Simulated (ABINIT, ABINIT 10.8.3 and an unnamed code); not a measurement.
**Do two plane-wave codes agree on CdTe (F-43m)?**

Wanted: a cross-check of GW on CdTe (F-43m) between programs and kinds of potentials.

Calculated with ABINIT 10.8.3 and the unnamed code; PBE and many-body steps on it, plane waves.

**1. Set-up**

The structure is cubic, space group F-43m (No. 216). The conventional cell has a = 6.480 Å, b = 6.480 Å, c = 6.480 Å, α = 90.00°, β = 90.00°, γ = 90.00°. Cd has 4 Te at 2.81 Å nearest. Nearest to Te lie 4 Cd at 2.81 Å. Farther neighbours and most contacts between anions are not listed.

The cell and positions come from the Crystallography Open Database and are kept as given unless a step says otherwise. Spin-orbit coupling is left out unless a step names it.

**2. Empty states on the mesh, 4×4×4 mesh, 694 bands**

This step: ABINIT 10.8.3; DFT, PBE, plane waves, norm-conserving pseudopotentials.

The sums over transitions need many empty states on a uniform mesh; this step solves for them.

File run.abi:

```
acell 3*1.0 Angstrom
rprim 
  0.000000000000 3.240000000000 3.240000000000
  3.240000000000 0.000000000000 3.240000000000
  3.240000000000 3.240000000000 0.000000000000
ntypat 2
znucl 48 52
natom 2
typat 1 2
xred 
  0.000000000000 0.000000000000 0.000000000000
  0.250000000000 0.250000000000 0.250000000000
pp_dirpath "pseudos"
pseudos "Cd.upf, Te.upf"
ecut 47
ngkpt 4 4 4
nshiftk 1
shiftk 0 0 0
kptopt 1
chksymbreak 0
iscf -2
irdden 1
istwfk *1
nband 694
nbdbuf 62
tolwfr 1e-09
nstep 60
prtvol 0
indata_prefix "in"
outdata_prefix "out"
tmpdata_prefix "tmp"
```

Started as:

```sh
OMP_NUM_THREADS=1 mpirun -n 8 abinit run.abi > log
```

Numbers of over 12 decimals in the logs are rounded to 6 here.

Log:

```text
.Version 10.8.3 of ABINIT. v10.8.2 released Aug 2026.

 Symmetries : space group F-4 3 m (#216); Bravais cF (face-center cubic)
[... echo of the input left out ...]
== DATASET  1 ==================================================================
-   mpi_nproc: 8, omp_nthreads: 1 (-1 if OMP is not activated)

--- !DatasetInfo
iteration_state: {dtset: 1, }
dimensions: {natom: 2, nkpt: 8, mband: 694, nsppol: 1, nspinor: 1, nspden: 1, mpw: 7120, }
cutoff_energies: {ecut:  47.0, pawecutdg:  -1.0, }
[...]
9.56038    9.56819    9.56846    9.56898    9.57715    9.57767    9.57895    9.58499
   9.58732    9.60717    9.60827    9.61264    9.63958    9.64062    9.64321    9.64627
   9.65913    9.66479    9.66995    9.67269    9.68056    9.68889
 prteigrs : prtvol=0 or 1, do not print more k-points.

== END DATASET(S) ==============================================================
================================================================================

 -outvars: echo values of variables after computation  --------
            nband         694
             nkpt           8
          spgroup         216
 [... the other variables as echoed above ...]

 Calculation completed.
```

The job ended after 21 min (8 MPI ranks of AMD EPYC 7R43, shared host; peak memory 1.5 GiB).

Numbers from this step:

```
gap                                                           : 0.7704 eV
k of the valence top                                          : 0, 0, 0
k of the conduction bottom                                    : 0, 0, 0
least direct gap                                              : 0.7704 eV
k points computed                                             : 8
lowest point of the top converged band, above the valence top : 238.0583 eV
```

On this mesh the gap is 0.770 eV.

The density comes from a self-consistent run that is not shown.

**3. Screening, 4×4×4 mesh, 271 bands, screening to 212.2 eV**

The RPA dielectric matrix is built and inverted for each q.

This step: RPA screening on PBE, plane waves, norm-conserving pseudopotentials.

run.abi, as its differences from that of step 2:

```diff
@@ -20,10 +20,11 @@
 chksymbreak 0
-iscf -2
-irdden 1
 istwfk *1
-nband 694
-nbdbuf 62
-tolwfr 1e-09
-nstep 60
-prtvol 0
+occopt 1
+irdwfk 1
+optdriver 3
+nband 271
+ecuteps 7.8
+inclvkb 2
+awtr 1
+symchi 1
 indata_prefix "in"
```

Log:

```text
.Version 10.8.3 of ABINIT. v10.8.2 released Aug 2026.

 Symmetries : space group F-4 3 m (#216); Bravais cF (face-center cubic)
[... echo of the input left out ...]
== DATASET  1 ==================================================================
-   mpi_nproc: 8, omp_nthreads: 1 (-1 if OMP is not activated)

--- !DatasetInfo
iteration_state: {dtset: 1, }
dimensions: {natom: 2, nkpt: 8, mband: 271, nsppol: 1, nspinor: 1, nspden: 1, mpw: 7120, }
cutoff_energies: {ecut:  47.0, pawecutdg:  -1.0, }
electrons: {nelect:   4.40000000E+01, charge:   0.00000000E+00, occopt:   1.00000000E+00, tsmear:   1.00000000E-02, }

 SCREENING: Calculation of the susceptibility and dielectric matrices

 Based on a program developped by R.W. Godby, V. Olevano, G. Onida, and L. Reining.
 Incorporated in ABINIT by V. Olevano, G.-M. Rignanese, and M. Torrent.
.Using double precision arithmetic ; gwpc =  8

[... cell and pseudopotentials left out ...]
--------------------------------------------------------------------------------

 ==== K-mesh for the wavefunctions ====
 Number of points in the irreducible wedge :     8
[... list of points left out ...]
 Together with 24 symmetry operations and time-reversal symmetry
 yields    64 points in the full Brillouin Zone.

 ==== Q-mesh for the screening function ====
 Number of points in the irreducible wedge :     8
[... list of points left out ...]
 Together with 24 symmetry operations and time-reversal symmetry
 yields    64 points in the full Brillouin Zone.

 setmesh: FFT mesh size selected  =    40x   40x   40
          total number of points  =        64000

 vcoul_init : cutoff-mode = AUXILIARY_FUNCTION
 q-points for optical limit:   1
     1)      0.000010    0.000020    0.000030

- screening: taking advantage of time-reversal symmetry
- Maximum band index for partially occupied states nbvw = 22
- Remaining bands to be divided among processors   nbcw = 249
- Number of bands treated by each node ~31

 Number of electrons calculated from density =   44.0000; Expected =   44.0000
 average of density, n =  0.095850
 r_s =    1.3555
 omega_plasma =   29.8642 [eV]

 calculating chi0 at frequencies [eV] :
  1    0.000000E+00    0.000000E+00
  2    0.000000E+00    2.986422E+01

--------------------------------------------------------------------------------
  q-point number  1        q = ( 0.000000, 0.000000, 0.000000) [r.l.u.]
--------------------------------------------------------------------------------
[... chi0 elements left out ...]
 For q-point:  0.000010 0.000020 0.000030
  dielectric constant =  25.8078
  dielectric constant without local fields =  27.0572

  Average fulfillment of the sum rule on Im[epsilon] for q-point    1 :     75.61  [%]
[... wings left out ...]
  q-point number  2        q = ( 0.250000, 0.000000, 0.000000) [r.l.u.]
--------------------------------------------------------------------------------
[... chi0 elements left out ...]
  Average fulfillment of the sum rule on Im[epsilon] for q-point    2 :     82.59  [%]

 [... 6 further q-points ...]
```

Run time: 13 min. Hardware: 8 MPI ranks; peak memory 4.9 GiB.

Numbers from this step:

```
ε∞ with local fields, on this mesh, along the program's q direction : 25.81
the same without local fields                                       : 27.06
plasma frequency                                                    : 29.86 eV
plane waves in the screening matrix                                 : 531
```

Local fields lower ε∞ by 5 %.

**4. ABINIT, norm-conserving, Godby-Needs plasmon pole**

The self-energy is evaluated for the states that the input lists, and the levels follow from it, in one-shot runs by the linearised quasiparticle equation.

This step: G0W0 on PBE, plane waves, norm-conserving pseudopotentials.

run.abi, as its differences from that of step 3:

```diff
@@ -23,8 +23,15 @@
 irdwfk 1
-optdriver 3
+optdriver 4
 nband 271
+gwcalctyp 0
+ecutsigx 47
+symsigma 1
+nkptgw 1
+kptgw 
+  0.0000000000 0.0000000000 0.0000000000
+bdgw 
+  20 26
 ecuteps 7.8
-inclvkb 2
-awtr 1
-symchi 1
+irdscr 1
+ppmodel 1
 indata_prefix "in"
```

Log:

```text
.Version 10.8.3 of ABINIT. v10.8.2 released Aug 2026.

 Symmetries : space group F-4 3 m (#216); Bravais cF (face-center cubic)
[... echo of the input left out ...]
== DATASET  1 ==================================================================
-   mpi_nproc: 8, omp_nthreads: 1 (-1 if OMP is not activated)

--- !DatasetInfo
iteration_state: {dtset: 1, }
dimensions: {natom: 2, nkpt: 8, mband: 271, nsppol: 1, nspinor: 1, nspden: 1, mpw: 7120, }
cutoff_energies: {ecut:  47.0, pawecutdg:  -1.0, }
electrons: {nelect:   4.40000000E+01, charge:   0.00000000E+00, occopt:   1.00000000E+00, tsmear:   1.00000000E-02, }

 SIGMA: Calculation of the GW corrections

 Based on a program developped by R.W. Godby, V. Olevano, G. Onida, and L. Reining.
 Incorporated in ABINIT by V. Olevano, G.-M. Rignanese, and M. Torrent.
.Using double precision arithmetic ; gwpc =  8

[... cell and pseudopotentials left out ...]
--------------------------------------------------------------------------------

 ==== K-mesh for the wavefunctions ====
 Number of points in the irreducible wedge :     8
[... list of points left out ...]
 Together with 24 symmetry operations and time-reversal symmetry
 yields    64 points in the full Brillouin Zone.

 ==== Q-mesh for screening function ====
 Number of points in the irreducible wedge :     8
[... list of points left out ...]
 Together with 24 symmetry operations and time-reversal symmetry
 yields    64 points in the full Brillouin Zone.

 vcoul_init : cutoff-mode = AUXILIARY_FUNCTION
 q-points for optical limit:   1
     1)      0.000010    0.000020    0.000030
 setmesh: FFT mesh size selected  =    54x   54x   54
          total number of points  =       157464

 Number of electrons calculated from density =   44.0000; Expected =   44.0000
 average of density, n =  0.095850
 r_s =    1.3555
 omega_plasma =   29.8642 [eV]

 === KS Band Gaps ===
  >>>> For spin  1
   Minimum direct gap =   0.7703 [eV], located at k-point      :   0.0000  0.0000  0.0000
   Fundamental gap    =   0.7703 [eV], Top of valence bands at :   0.0000  0.0000  0.0000
                                       Bottom of conduction at :   0.0000  0.0000  0.0000
 SIGMA fundamental parameters:
 PLASMON POLE MODEL  1
 number of plane-waves for SigmaX                 7119
 number of plane-waves for SigmaC and W            531
 number of plane-waves for wavefunctions          7119
 number of bands                                   271
 number of independent spin polarizations            1
 number of spinorial components                      1
 number of k-points in IBZ                           8
 number of q-points in IBZ                           8
 number of symmetry operations                      24
 number of k-points in BZ                           64
 number of q-points in BZ                           64
 number of frequencies for dSigma/dE                 9
 frequency step for dSigma/dE [eV]                0.25
 number of omega for Sigma on real axis              0
 max omega for Sigma on real axis  [eV]           0.00
 zcut for avoiding poles [eV]                     0.10

 EPSILON^-1 parameters (SCR file):
 dimension of the eps^-1 matrix on file            531
 dimension of the eps^-1 matrix used               531
 number of plane-waves for wavefunctions          7119
 number of bands                                   271
 number of q-points in IBZ                           8
 number of frequencies                               2
 number of real frequencies                          1
 number of imag frequencies                          1

 matrix elements of self-energy operator (all in [eV])

 Perturbative Calculation

--- !SelfEnergy_ee
iteration_state: {dtset: 1, }
kpoint     : [   0.000,    0.000,    0.000, ]
spin       : 1
KS_gap     :    0.770
QP_gap     :    1.548
Delta_QP_KS:    0.777
data: !SigmaeeData |
     Band     E0 <VxcDFT>   SigX SigC(E0)      Z dSigC/dE  Sig(E)    E-E0       E
       20   5.394 -14.421 -16.441   1.149   0.798  -0.253 -15.116  -0.695   4.699
       21   5.394 -14.421 -16.441   1.149   0.798  -0.253 -15.116  -0.695   4.699
       22   5.394 -14.421 -16.441   1.149   0.798  -0.253 -15.116  -0.695   4.699
       23   6.164 -11.984  -8.100  -3.782   0.811  -0.234 -11.901   0.082   6.246
       24  10.016 -10.133  -5.910  -4.186   0.803  -0.245 -10.103   0.030  10.046
       25  10.016 -10.133  -5.910  -4.186   0.803  -0.245 -10.103   0.030  10.046
       26  10.016 -10.133  -5.910  -4.186   0.803  -0.245 -10.103   0.030  10.046

== END DATASET(S) ==============================================================
================================================================================

 -outvars: echo values of variables after computation  --------
           etotal      0.0000000000E+00
            nband         271
             nkpt           8
          spgroup         216
 [... the other variables as echoed above ...]

 Calculation completed.
```

Run time: 53 s. Hardware: 8 MPI ranks; peak memory 4.5 GiB.

This step gave:

| Property | Result |
| --- | --- |
| G0W0 gap on the points computed | 1.547 eV |
| starting gap on the mesh | 0.7704 eV |
| k of the valence top | 0, 0, 0 |
| k of the conduction bottom | 0, 0, 0 |
| Z at the valence top | 0.798 |
| Z at the conduction bottom | 0.811 |
| least direct G0W0 gap on the computed points | 1.547 eV |

The gap on the mesh goes from 0.77 eV to 1.55 eV, a correction of +0.78 eV.

[end of part 1 of 2]

[Paths, hosts, dates, memory and timing lines, banners, echoed tables and standing remarks are left out of the program output.]

[Logs are printed without paths, hosts, clocks, repeated set-up lines and the standing remarks that a program may print on its own settings, such as how far it seeks lower states.]

[Runs of the session that timed out or met a known fault of the program may be left out.]

[Hosts, paths, dates, database ids (printed as entryN), source tags and the programs' standing remarks are cut or masked in the printed files.]

[G0W0 gaps are taken among the corrected bands and points alone; a level outside them can change the order at an edge.]

[Where the unnamed code stands beside ABINIT at settings called matched, ABINIT's density can come from a denser mesh and the files from another edition; pairs whose starting gaps differed by over 0.03 eV were left out, so agreement reads better than it is.]
